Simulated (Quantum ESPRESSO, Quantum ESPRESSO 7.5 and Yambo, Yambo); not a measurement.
## BAs (F-43m): a self-consistent loop beyond G0W0, cycle by cycle

Aim: iterate the self-energy on BAs (F-43m) and follow the gap from cycle to cycle.

Calculated with Quantum ESPRESSO 7.5 and Yambo 5.3.0; PBE and many-body steps on it, plane waves.

**The experiments to reproduce.**

- Gap 4.12 eV: direct gap from square of absorption coefficient, average of two samples; spectroscopic ellipsometry; 300 K; bulk crystal (CVT-grown opaque bulk crystals) (“Optical properties of cubic boron arsenide”, 2019, arxiv:1911.04914).

- Gap 2.02 eV: indirect gap from square root of absorption coefficient, average of three samples; transmission and reflection spectroscopy; 300 K; bulk crystal (CVT-grown platelets about 10 um thick) (“Optical properties of cubic boron arsenide”, 2019, arxiv:1911.04914).

- Gap 1.82 eV: indirect optical gap from absorption edge; UV-visible absorption; 300 K; bulk crystal (single crystal grown by chemical vapor transport) (“Basic Physical Properties of Cubic Boron Arsenide”, 2019, arxiv:1911.11281).

## (1) Set-up

It takes space group F-43m (No. 216, cubic). The conventional cell has a = 4.777 Å, b = 4.777 Å, c = 4.777 Å, α = 90.00°, β = 90.00°, γ = 90.00°. Nearest to B lie 4 As at 2.07 Å. Nearest to As lie 4 B at 2.07 Å. Farther neighbours are not listed.

The cell and positions come from the Crystallography Open Database and are kept as given unless a step says otherwise.

## (2) Empty states on the mesh, 4×4×4 mesh, 70 bands

This step: Quantum ESPRESSO 7.5; DFT, PBE, plane waves, norm-conserving pseudopotentials.

The sums over transitions need many empty states on a uniform mesh; this step solves for them.

pw.in reads:

```
&control
  calculation = 'nscf'
  prefix = 'x'
  outdir = 'o'
  pseudo_dir = 'pseudo'
/
&system
  ibrav = 0
  nat = 2
  ntyp = 2
  ecutwfc = 76.0
  nbnd = 70
  force_symmorphic = .true.
/
&electrons
  conv_thr = 1e-9
  electron_maxstep = 80
  diago_full_acc = .true.
  diago_thr_init = 5e-6
/
ATOMIC_SPECIES
  B 10.81 B.upf
  As 74.922 As.upf
CELL_PARAMETERS angstrom
  -0.0000000000 2.3885000000 2.3885000000
  2.3885000000 -0.0000000000 2.3885000000
  2.3885000000 2.3885000000 -0.0000000000
ATOMIC_POSITIONS crystal
  B 0.0000000000 0.0000000000 0.0000000000
  As 0.2500000000 0.2500000000 0.2500000000
K_POINTS automatic
  4 4 4 0 0 0
```

Started as:

```bash
> OMP_NUM_THREADS=1 mpirun -n 4 pw.x -nk 4 -in pw.in > pw.out
```

What it wrote:

```text
Program PWSCF v.7.5 starts

     This program is part of the open-source Quantum ESPRESSO suite
     for quantum simulation of materials; please cite
         "P. Giannozzi et al., J. Phys.:Condens. Matter 21 395502 (2009);
         "P. Giannozzi et al., J. Phys.:Condens. Matter 29 465901 (2017);
         "P. Giannozzi et al., J. Chem. Phys. 152 154105 (2020);
     in publications or presentations arising from this work. More details at

     Atomic positions and unit cell read from directory:
     o/x.save/

     Message from routine setup:
[...]
k =-0.3536-0.3536 0.3536 (  2060 PWs)   bands (ev):

[...]
78.3869  78.3869  80.5718  81.2477  81.2477  81.6309  81.6388  81.6388
    87.8833  88.3991  88.3991  89.0666  89.0666  90.7448  92.0844  92.0844
    93.5411  93.5411  94.4346  94.9983  95.3949  98.1242

          k = 0.3536 0.0000 0.0000 (  2045 PWs)   bands (ev):

     [... further k-points ...]

     highest occupied, lowest unoccupied level (ev):    11.3431   12.7976

     XML data file, pseudopotentials, collected wavefunctions

=------------------------------------------------------------------------------=
   JOB DONE.
=------------------------------------------------------------------------------=
```

Wall time 2.8 s (4 MPI ranks of Arm Neoverse V1, shared host); peak memory 0.22 GiB.

This step gave:

- gap: 1.454 eV
- k of the valence top: 0, 0, 0
- k of the conduction bottom: 0, -0.5, -0.5
- least direct gap: 3.292 eV
- k points computed: 8
- lowest point of the top converged band, above the valence top: 86.7811 eV

On this mesh the gap is 1.454 eV.

The density comes from a self-consistent run that is not shown.

## (3) Conversion and set-up

This step: Yambo 5.3.0; conversion and set-up on PBE, plane waves, norm-conserving pseudopotentials.

The states are converted to the many-body program's format and the q mesh is built.

Started as:

```bash
> (cd o/x.save; p2y > p2y.log; mv SAVE ../..); yambo > setup.log
```

What it wrote:

```text
 Yambo, version 5.3.0

 [02] CORE Variables Setup
 =========================

  [02.01] Unit cells
  ==================

  Cell kind             :  FCC
  Atoms in the cell     :  B  As
  number of B  atoms    :  1
  number of As atoms    :  1

  List of atomic masses
  Mass of B     :  10.81000
  Mass of As    :  74.92200

  List of atomic coordinates    : [cc]
  B1       :  0.000000  0.000000  0.000000  order 1
  As1       :  2.256805  2.256805  2.256805  order 2

  Alat factors          :  4.513611  4.513611  4.513611 [a.u.]
  Direct lattice volume :  183.9087 [a.u.]
[...]
==========================================

 IBZ Q-points                                      :   8
 BZ  Q-points                                      :   64

 K/Q-points units:
 rlu = crystal or reduced units; cc = cartesian coordinates; iku = interal k-units

 Q [1]          [rlu]:  0.000000  0.000000  0.000000
 Q [2]          [rlu]:  0.31652E-17  0.31652E-17  0.25000
 Q [3]          [rlu]: -0.63303E-17 -0.63303E-17 -0.50000
[...]
Q [7]          [rlu]:  0.36976E-16 -0.50000     -0.50000
 Q [8]          [rlu]:  0.250000 -0.500000 -0.250000

  [03.01] X indexes
  =================

   [03.01.01] Sigma indexes
   ========================

 [06] Game Over & Game summary
```

## (4) G0W0

G0W0 replaces the xc potential by the self-energy, built once from these orbitals. Only a window of levels is corrected, while the sums run over the empty bands that the input names.

This step: G0W0 on PBE, plane waves, norm-conserving pseudopotentials.

gw1.in reads:

```
HF_and_locXC
gw0
dyson
ppa
em1d
rim_cut
RandQpts= 1000000
RandGvec= 1 RL
EXXRLvcs= 76 Ry
VXCRLvcs= 304 Ry
Chimod= "HARTREE"
% BndsRnXp
 1 | 70 |
%
NGsBlkXp= 9.5 Ry
% LongDrXp
 1 | 1 | 1 |
%
% GbndRnge
 1 | 70 |
%
DysSolver= "n"
ExtendOut
PPAPntXp= 27.21138 eV
% QPkrange
 1 | 8 | 6 | 13 |
%
```

Started as:

```bash
> OMP_NUM_THREADS=1 mpirun -n 4 yambo -F gw1.in -J gw1 -C gw1 > gw1.log
```

What it wrote:

```text
 Yambo, version 5.3.0

 [02] CORE Variables Setup
 =========================

  [... cell, symmetries and grids as in the set-up ...]

  [02.05] Energies & Occupations
  ==============================

  [X] === General ===
  [X] Electronic Temperature                        :  0.000000  0.000000 [eV K]
  [X] Bosonic    Temperature                        :  0.000000  0.000000 [eV K]
  [X] Finite Temperature mode                       : no
  [X] El. density                                   :  0.66049E+24 [cm-3]
  [X] Fermi Level                                   :  11.34311 [eV]

  [X] === Gaps and Widths ===
  [X] Conduction Band Min                           :  1.454461 [eV]
  [X] Valence Band Max                              :  0.000000 [eV]
  [X] Filled Bands                                  :   9
  [X] Empty Bands                                   :   10   70
  [X] Direct Gap                                    :  3.292229 [eV]
  [X] Direct Gap localized at k                     :  1
  [X] Indirect Gap                                  :  1.454461 [eV]
  [X] Indirect Gap between kpts                     :   1   7
  [X] Last valence band width                       :  5.184778 [eV]
  [X] 1st conduction band width                     :  3.824696 [eV]

 [03] Transferred momenta grid and indexing
 ==========================================

 IBZ Q-points                                      :   8
 BZ  Q-points                                      :   64

 K/Q-points units:
 rlu = crystal or reduced units; cc = cartesian coordinates; iku = interal k-units

 Q [1]          [rlu]:  0.000000  0.000000  0.000000
 Q [2]          [rlu]:  0.31652E-17  0.31652E-17  0.25000
 Q [3]          [rlu]: -0.63303E-17 -0.63303E-17 -0.50000
 Q [4]          [rlu]: -0.18488E-16  0.25000      0.25000
 Q [5]          [rlu]: -0.34720E-18  0.25000      0.50000
 Q [6]          [rlu]: -0.63303E-17  0.25000     -0.25000
 Q [7]          [rlu]:  0.36976E-16 -0.50000     -0.50000
 Q [8]          [rlu]:  0.250000 -0.500000 -0.250000

 [04] Coloumb potential Random Integration (RIM)
 ===============================================

  [04.01] RIM initialization
  ==========================

  * Diagonal components only detected *

  8 x (sBL volume)        :  0.168596 [a.u.]
  sBZ random points       :  1000000
  Points outside the sBZ  :   7996195
  RL volume               :  1.348768 [a.u.]
  Integrated volume       :  1.349410 [a.u.]

  [04.02] RIM integrals
  =====================

  Gamma point sphere radius             :  0.100207 [a.u.]
  Points outside the sphere             :   799659
  [Int_sBZ(q=0) 1/q^2]*(Vol_sBZ)^(-1/3) =:  7.764404
                                 should be <:  7.795600

  Summary of Coulomb integrals for non-metallic bands |Q|[au] RIM/Bare

  Q [1] 0.100000E-4 0.995998 * Q [2] 0.301388 1.064955
  Q [4] 0.348013 1.063169 * Q [6] 0.492165 1.026119
  Q [5] 0.577115 1.019126 * Q [3] 0.602777 1.017184
  Q [7] 0.696026 1.014132 * Q [8] 0.778181 1.011034

 [05] Dipoles
 ============

  [05.01] Setup: observables and procedures
  =========================================

 [06] Dynamic Dielectric Matrix (PPA)
 ====================================

 [WR./gw1//ndb.pp]---------------------------------------------------------------
  Brillouin Zone Q/K grids (IBZ/BZ)                :    8   64    8   64
  RL vectors                                       :  2685 [WF]
  Coulomb cutoff potential                         : none
  Electronic Temperature                           :  0.000000 [K]
  Bosonic    Temperature                           :  0.000000 [K]
  PPA    diel. fun.  energies                      : Perdew, Burke & Ernzerhof(X)+Perdew, Burke & Ernzerhof(C)
  wavefunctions                                    : Perdew, Burke & Ernzerhof(X)+Perdew, Burke & Ernzerhof(C)
  Global Gauge                                     : length
  X matrix size                                    :  137
  X band range                                     :    1   70
  X e/h energy range                               : -1.000000 -1.000000 [eV]
  X Time ordering                                  : R
  X Hxc Kernel                                     : HARTREE
  X Drude frequency                                :  0.000000  0.000000
  X poles                                          :  100.0000 [o/o]
  RL vectors in the sum                            :  2685
  [r,Vnl] included                                 : yes
  Field direction                                  :  0.577350E-5  0.577350E-5  0.577350E-5
  BZ energy Double Grid                            : no
  BZ energy DbGd points                            : 0
  BZ Q point size factor                           : -1.000000
  X Optical Averaged directions                    : none

 [07] Local Exchange-Correlation + Non-Local Fock
 ================================================

 [VXC] Plane waves :  16457
 [EXS] Plane waves :  2109

 QP @ state[ 1 ] K range:   1   8
 QP @ state[ 1 ] b range:   6  13

 [xc] Functional : Perdew, Burke & Ernzerhof(X)+Perdew, Burke & Ernzerhof(C)
 [xc] LIBXC used to calculate xc functional
  PP Number of Atomic Species                      :  2
  NLCC RL compoments                               :  16457
  PP Number of Atomic Species                      :  2
  NLCC RL compoments                               :  16457

 [xc] E_xc :  -12.08111 [Ha]
      E_xc :  -24.16223 [Ry]

  Local XC kind (lXC) : Perdew, Burke & Ernzerhof(X)+Perdew, Burke & Ernzerhof(C)
  Non-Local XC kind (nlXC) : Hartree-Fock

  Corrections @ K [1] :  [eV]
 <6|nlXC|6> = -21.29109  0.27242E-17 <6|lXC|6> = -13.00038 -0.18881E-15
 <7|nlXC|7> = -15.61869  0.15283E-16 <7|lXC|7> = -13.71549 -0.47160E-16
 <8|nlXC|8> = -15.61882 -0.59795E-17 <8|lXC|8> = -13.71549  0.18878E-15
 <9|nlXC|9> = -15.61876  0.15661E-17 <9|lXC|9> = -13.71549  0.18883E-15
 <10|nlXC|10> = -8.323266 -0.47562E-17 <10|lXC|10> = -12.54786  0.82930E-20
 <11|nlXC|11> = -8.323465  0.15917E-17 <11|lXC|11> = -12.54786 -0.18883E-15
[...]
Corrections @ K [2] :  [eV]
[...]
Corrections @ K [3] :  [eV]
[...]
Corrections @ K [4] :  [eV]
[...]
Corrections @ K [5] :  [eV]
[...]
[... 2 further k-points ...]
  Corrections @ K [8] :  [eV]
[...]
<11|nlXC|11> = -6.927596 -0.57905E-17 <11|lXC|11> = -13.04615 -0.18879E-15
 <12|nlXC|12> = -6.542165 -0.59510E-18 <12|lXC|12> = -11.29138  0.47205E-16
 <13|nlXC|13> = -7.145675  0.75364E-18 <13|lXC|13> = -12.73585  0.94421E-16

  [07.01] Hartree-Fock occupations report
  =======================================

  [Hartree-Fock] === General ===
  [Hartree-Fock] Electronic Temperature             :  0.000000  0.000000 [eV K]
  [Hartree-Fock] Bosonic    Temperature             :  0.000000  0.000000 [eV K]
  [Hartree-Fock] Finite Temperature mode            : no
  [Hartree-Fock] El. density                        :  0.66049E+24 [cm-3]
  [Hartree-Fock] Fermi Level                        :  11.34311 [eV]

  [Hartree-Fock] === Gaps and Widths ===
  [Hartree-Fock] Conduction Band Min                :  5.734131 [eV]
  [Hartree-Fock] Valence Band Max                   : -1.903273 [eV]
  [Hartree-Fock] Filled Bands                       :   9
  [Hartree-Fock] Empty Bands                        :   10   70
  [Hartree-Fock] Direct Gap                         :  9.420101 [eV]
  [Hartree-Fock] Direct Gap localized at k          :  1
  [Hartree-Fock] Indirect Gap                       :  7.637404 [eV]
  [Hartree-Fock] Indirect Gap between kpts          :   1   7
  [Hartree-Fock] Last valence band width            :  6.929634 [eV]
  [Hartree-Fock] 1st conduction band width          :  5.051395 [eV]

 [08] Dyson equation: Newton solver
 ==================================

  [08.01] G0W0 (W PPA)
  ====================

  [  GW  ] Bands range     :    1   70
  [GW/PPA] G damping       :  0.100000 [eV]

  QP @ state[ 1 ] K range:   1   8
  QP @ state[ 1 ] b range:   6  13

   Sc/G bands                                       :    1   70
   Sc/G damping                                     :  0.100000 ev
   Sc bands terminator                              : no
   Sx RL components                                 :  2109

   QP @ state[ 1 ] K range                          :   1   8
   QP @ state[ 1 ] b range                          :   6  13
   GF energies kind                                 : Perdew, Burke & Ernzerhof(X)+Perdew, Burke & Ernzerhof(C)
   GF WF`s kind                                     : Perdew, Burke & Ernzerhof(X)+Perdew, Burke & Ernzerhof(C)
   Xs energies kind                                 : Perdew, Burke & Ernzerhof(X)+Perdew, Burke & Ernzerhof(C)
   Xs WF`s kind                                     : Perdew, Burke & Ernzerhof(X)+Perdew, Burke & Ernzerhof(C)

 [11] Game Over & Game summary
```

This step gave:

```
G0W0 gap on the mesh                         : 2.277 eV
starting gap on the mesh                     : 1.454 eV
k of the valence top                         : 0, 0, 0
k of the conduction bottom                   : 0, -0.5, -0.5
least direct G0W0 gap on the computed points : 4.080 eV
Z at the valence top                         : 0.8068
Z at the conduction bottom                   : 0.8172
```

The gap on the mesh goes from 1.45 eV to 2.28 eV, a correction of +0.82 eV.

## (5) evGW0, cycle 1

This step: evGW0 on PBE, plane waves, norm-conserving pseudopotentials.

gw2.in, as its differences from gw1.in of step 4:

```diff
@@ -27 +27,2 @@
 %
+GfnQPdb= "E < ./gw1/ndb.QP"
```

Started as:

```bash
> OMP_NUM_THREADS=1 mpirun -n 4 yambo -F gw2.in -J gw2,gw1_W -C gw2 > gw2.log
```

What it wrote:

```text
 Yambo, version 5.3.0

 [02] CORE Variables Setup
 =========================

  [... cell, symmetries and grids as in the set-up ...]

  [02.05] Energies & Occupations
  ==============================

  [X] === General ===
  [X] Electronic Temperature                        :  0.000000  0.000000 [eV K]
  [X] Bosonic    Temperature                        :  0.000000  0.000000 [eV K]
  [X] Finite Temperature mode                       : no
  [X] El. density                                   :  0.66049E+24 [cm-3]
  [X] Fermi Level                                   :  11.34311 [eV]

  [X] === Gaps and Widths ===
  [X] Conduction Band Min                           :  1.454461 [eV]
  [X] Valence Band Max                              :  0.000000 [eV]
  [X] Filled Bands                                  :   9
  [X] Empty Bands                                   :   10   70
  [X] Direct Gap                                    :  3.292229 [eV]
  [X] Direct Gap localized at k                     :  1
  [X] Indirect Gap                                  :  1.454461 [eV]
  [X] Indirect Gap between kpts                     :   1   7
  [X] Last valence band width                       :  5.184778 [eV]
  [X] 1st conduction band width                     :  3.824696 [eV]

 [03] Transferred momenta grid and indexing
 ==========================================

 IBZ Q-points                                      :   8
 BZ  Q-points                                      :   64

 K/Q-points units:
 rlu = crystal or reduced units; cc = cartesian coordinates; iku = interal k-units

 Q [1]          [rlu]:  0.000000  0.000000  0.000000
 Q [2]          [rlu]:  0.31652E-17  0.31652E-17  0.25000
 Q [3]          [rlu]: -0.63303E-17 -0.63303E-17 -0.50000
[...]
[G+QP] Indirect Gap                               :  2.277090 [eV]
  [G+QP] Indirect Gap between kpts                  :   1   7
  [G+QP] Last valence band width                    :  5.422074 [eV]
  [G+QP] 1st conduction band width                  :  4.116298 [eV]

  [coarse-grid] Minimum Bare Gap        [ev]:  1.454461
  [coarse-grid] Minimum Gap Correction  [ev]:  0.822629

  Eqp @ K [1]
   -36.2961     -36.2961     -36.2961     -36.2766     -36.2766     -15.4486      0.00000    -0.991134E-4
  -0.564989E-4   4.07977      4.07969      4.07969      5.53692      10.5611      14.1580      14.1580
   15.48540  15.48540  15.48540  20.02495  30.96241  30.96241  30.96241  38.09169
  Eqp @ K [2]
[...]
Eqp @ K [3]
[...]
Eqp @ K [4]
[...]
Eqp @ K [5]
[...]
[... 2 further k-points ...]
  Eqp @ K [8]
[...]
-5.42213   6.39333   7.10550   7.49863   7.90166  13.32954  16.58834  16.89613
   20.01226  23.71429  24.10377  25.04288  25.21493  26.75499  27.63570  31.61570

 [07] Dipoles
 ============

  [07.01] Setup: observables and procedures
  =========================================

 [08] Dynamic Dielectric Matrix (PPA)
 ====================================

   Sc/G bands                                       :    1   70
   Sc/G damping                                     :  0.100000 ev
   Sc bands terminator                              : no
   Sx RL components                                 :  2109

   QP @ state[ 1 ] K range                          :   1   8
   QP @ state[ 1 ] b range                          :   6  13
   GF energies kind                                 : Perdew, Burke & Ernzerhof(X)+Perdew, Burke & Ernzerhof(C)+ E < ./gw1/ndb.QP + @E Fit
   GF WF`s kind                                     : Perdew, Burke & Ernzerhof(X)+Perdew, Burke & Ernzerhof(C)
   Xs energies kind                                 : Perdew, Burke & Ernzerhof(X)+Perdew, Burke & Ernzerhof(C)
   Xs WF`s kind                                     : Perdew, Burke & Ernzerhof(X)+Perdew, Burke & Ernzerhof(C)

 [13] Game Over & Game summary
```

This step gave:

| Property | Result |
| --- | --- |
| quasiparticle gap on the mesh | 2.364 eV |
| gap of the density functional on the mesh | 1.454 eV |
| k of the valence top | 0, 0, 0 |
| k of the conduction bottom | 0, -0.5, -0.5 |
| least direct quasiparticle gap on the computed points | 4.170 eV |
| Z at the valence top | 0.8104 |
| Z at the conduction bottom | 0.8256 |

Against G0W0 in Yambo (4×4×4 mesh, 70 bands, screening to 129.3 eV, Godby-Needs plasmon pole), the gap moves by +0.087 eV.

The program's own table gives 2.507 eV, which is too large where the input levels are shifted: this version takes Σc at the unshifted level E₀, yet steps from the shifted one. The value above is the Newton step from E₀, E₀ + Z(Σc + Σx − Vxc), rebuilt from the printed columns.

(Part 1 of 2 ends here.)

[Paths, hosts, dates, memory and timing lines, banners, echoed tables and standing remarks are left out of the program output.]

[Logs are printed without paths, hosts, clocks, repeated set-up lines and the standing remarks that a program may print on its own settings, such as how far it seeks lower states.]

[Runs of the session that timed out or met a known fault of the program may be left out.]

[Hosts, paths, dates, database ids (printed as entryN), source tags and the programs' standing remarks are cut or masked in the printed files.]
